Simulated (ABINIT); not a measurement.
# LiTaO3 (R3c): G0W0 with and without spin-orbit coupling, part 2 of 2

Is the spin-orbit change of the gap of LiTaO3 (R3c) the same in DFT and in GW?

ABINIT 10.8.3; PBE and many-body steps on it, plane waves. Known limits of the many-body steps: not at the basis limit; screening head approximate; no spin-orbit coupling in some runs; coarse k mesh.

So far. Step 4 (Scalar-relativistic): The gap on the mesh goes from 3.95 eV to 5.79 eV, a correction of +1.84 eV. Step 5 (Empty states on the mesh, 2×2×2 mesh, 186 bands): On this mesh the gap is 3.837 eV.

### Step 7. With spin-orbit coupling

This step: G0W0 on PBE with spin-orbit coupling, plane waves, norm-conserving pseudopotentials.

Input file run.abi:

```
acell 3*1.0 Angstrom
rprim 
  2.576999999999 1.487831643701 4.594333333300
  -2.576999999999 1.487831643701 4.594333333300
  0.000000000000 -2.975663287402 4.594333333300
ntypat 3
znucl 3 73 8
natom 10
typat 1 1 2 2 3 3 3 3 3 3
xred 
  0.280800000000 0.280800000000 0.280800000000
  0.780800000000 0.780800000000 0.780800000000
  0.000900000000 0.000900000000 0.000900000000
  0.500900000000 0.500900000000 0.500900000000
  0.119270000000 0.363700000000 0.726430000000
  0.726430000000 0.119270000000 0.363700000000
  0.363700000000 0.726430000000 0.119270000000
  0.226430000000 0.863700000000 0.619270000000
  0.863700000000 0.619270000000 0.226430000000
  0.619270000000 0.226430000000 0.863700000000
pp_dirpath "pseudos"
pseudos "Li.upf, Ta.upf, O.upf"
ecut 36
nspinor 2
ngkpt 2 2 2
nshiftk 1
shiftk 0 0 0
kptopt 1
chksymbreak 0
istwfk *1
occopt 1
irdwfk 1
optdriver 4
nband 170
gwcalctyp 0
ecutsigx 36
symsigma 0
nkptgw 1
kptgw 
  0.0000000000 0.0000000000 0.0000000000
bdgw 
  65 72
ecuteps 3.6
irdscr 1
ppmodel 1
indata_prefix "in"
outdata_prefix "out"
tmpdata_prefix "tmp"
```

Run with:

```
OMP_NUM_THREADS=1 mpirun -n 8 abinit run.abi > log
```

Numbers of over 12 decimals in the logs are rounded to 6 here.

The log of the run:

```text
.Version 10.8.3 of ABINIT. v10.8.2 released Aug 2026.

 Symmetries : space group R3 c (#161); Bravais hR (rhombohedral)
[... echo of the input left out ...]
== DATASET  1 ==================================================================
-   mpi_nproc: 8, omp_nthreads: 1 (-1 if OMP is not activated)

--- !DatasetInfo
iteration_state: {dtset: 1, }
dimensions: {natom: 10, nkpt: 4, mband: 170, nsppol: 1, nspinor: 2, nspden: 1, mpw: 7372, }
cutoff_energies: {ecut:  36.0, pawecutdg:  -1.0, }
electrons: {nelect:   6.80000000E+01, charge:   0.00000000E+00, occopt:   1.00000000E+00, tsmear:   1.00000000E-02, }

 SIGMA: Calculation of the GW corrections

 Based on a program developped by R.W. Godby, V. Olevano, G. Onida, and L. Reining.
 Incorporated in ABINIT by V. Olevano, G.-M. Rignanese, and M. Torrent.
.Using double precision arithmetic ; gwpc =  8

[... cell and pseudopotentials left out ...]
--------------------------------------------------------------------------------

 ==== K-mesh for the wavefunctions ====
 Number of points in the irreducible wedge :     4
[... list of points left out ...]
 Together with  6 symmetry operations and time-reversal symmetry
 yields     8 points in the full Brillouin Zone.

 ==== Q-mesh for screening function ====
 Number of points in the irreducible wedge :     4
[... list of points left out ...]
 Together with  6 symmetry operations and time-reversal symmetry
 yields     8 points in the full Brillouin Zone.

 vcoul_init : cutoff-mode = AUXILIARY_FUNCTION
 q-points for optical limit:   1
     1)      0.000010    0.000020    0.000030
 setmesh: FFT mesh size selected  =    60x   60x   60
          total number of points  =       216000

 Number of electrons calculated from density =   68.0000; Expected =   68.0000
[...]
number of symmetry operations                       6
 number of k-points in BZ                            8
 number of q-points in BZ                            8
 number of frequencies for dSigma/dE                 9
 frequency step for dSigma/dE [eV]                0.25
 number of omega for Sigma on real axis              0
 max omega for Sigma on real axis  [eV]           0.00
 zcut for avoiding poles [eV]                     0.10

 EPSILON^-1 parameters (SCR file):
 dimension of the eps^-1 matrix on file            235
 dimension of the eps^-1 matrix used               235
 number of plane-waves for wavefunctions          7325
 number of bands                                   170
 number of q-points in IBZ                           4
 number of frequencies                               2
 number of real frequencies                          1
 number of imag frequencies                          1

 matrix elements of self-energy operator (all in [eV])

 Perturbative Calculation

--- !SelfEnergy_ee
iteration_state: {dtset: 1, }
kpoint     : [   0.000,    0.000,    0.000, ]
spin       : 1
KS_gap     :    3.837
QP_gap     :    5.692
Delta_QP_KS:    1.855
data: !SigmaeeData |
     Band     E0 <VxcDFT>   SigX SigC(E0)      Z dSigC/dE  Sig(E)    E-E0       E
       65   4.278 -19.918 -24.494   5.056   0.786  -0.273 -19.541   0.378   4.656
       66   4.278 -19.918 -24.494   5.056   0.786  -0.273 -19.541   0.378   4.656
       67   4.308 -19.981 -24.531   5.042   0.786  -0.272 -19.594   0.387   4.695
[...]
71   8.252 -15.802  -9.780  -3.332   0.836  -0.196 -13.552   2.250  10.502
       72   8.252 -15.802  -9.780  -3.332   0.836  -0.196 -13.552   2.250  10.502

== END DATASET(S) ==============================================================
================================================================================

 -outvars: echo values of variables after computation  --------
           etotal      0.0000000000E+00
            nband         170
             nkpt           4
          spgroup         161
 [... the other variables as echoed above ...]

 Calculation completed.
```

It took 28 s on 8 MPI ranks of AMD EPYC 7R43, shared host; peak memory 3.8 GiB.

Numbers from this step:

- G0W0 gap on the points computed: 5.692 eV
- starting gap on the mesh: 3.837 eV
- k of the valence top: 0, 0, 0
- k of the conduction bottom: 0, 0, 0
- Z at the valence top: 0.786
- Z at the conduction bottom: 0.836
- least direct G0W0 gap on the computed points: 5.692 eV

Against G0W0 in ABINIT (2×2×2 mesh, 85 bands, screening to 98 eV, Godby-Needs plasmon pole), the gap moves by −0.100 eV.

### Step 8. The runs together

Times are wall times on 8 MPI ranks of AMD EPYC 7R43, shared host, good to a factor of about two. A run's time includes the screening step that it read.

```csv
run,mesh,bands,screening cutoff (eV),DFT gap (eV),gap on the mesh (eV),direct (eV),ε∞ used,time
scalar-relativistic,2×2×2,85,98,3.950,5.792,5.792,5.49,12 s
with spin-orbit coupling,2×2×2,170,98,3.837,5.692,5.692,5.49,72 s
```

### Step 9. Summary of results

```
scalar-relativistic      : 5.792 eV
with spin-orbit coupling : 5.692 eV
known limits             : not at the basis limit; screening head approximate; no spin-orbit coupling in some runs; coarse k mesh
```

**Reading.** With spin-orbit coupling: −0.100 eV against scalar-relativistic, −0.113 eV of it in the start. Bands and cutoff are finite, so the gap is not at the basis limit. The miss can reach some tenths of an eV and take either sign; the mesh is an error of its own. In the G0W0 runs levels were corrected at 1 k point alone, so a gap called «on the mesh» is the least over those, and an edge elsewhere would be missed. The 2×2×2 mesh is coarse for this cell, which bears on the long-range parts of exchange and screening. The long-wavelength limit of the screening leaves out the non-local commutator, which shifts ε∞.

[Paths, hosts, dates, memory and timing lines, banners, echoed tables and standing remarks are left out of the program output.]

[Logs are printed without paths, hosts, clocks, repeated set-up lines and the standing remarks that a program may print on its own settings, such as how far it seeks lower states.]

[Runs of the session that timed out or met a known fault of the program may be left out.]

[Hosts, paths, dates, database ids (printed as entryN), source tags and the programs' standing remarks are cut or masked in the printed files.]

[G0W0 gaps are taken among the corrected bands and points alone; a level outside them can change the order at an edge.]

[Where the unnamed code stands beside ABINIT at settings called matched, ABINIT's density can come from a denser mesh and the files from another edition; pairs whose starting gaps differed by over 0.03 eV were left out, so agreement reads better than it is.]
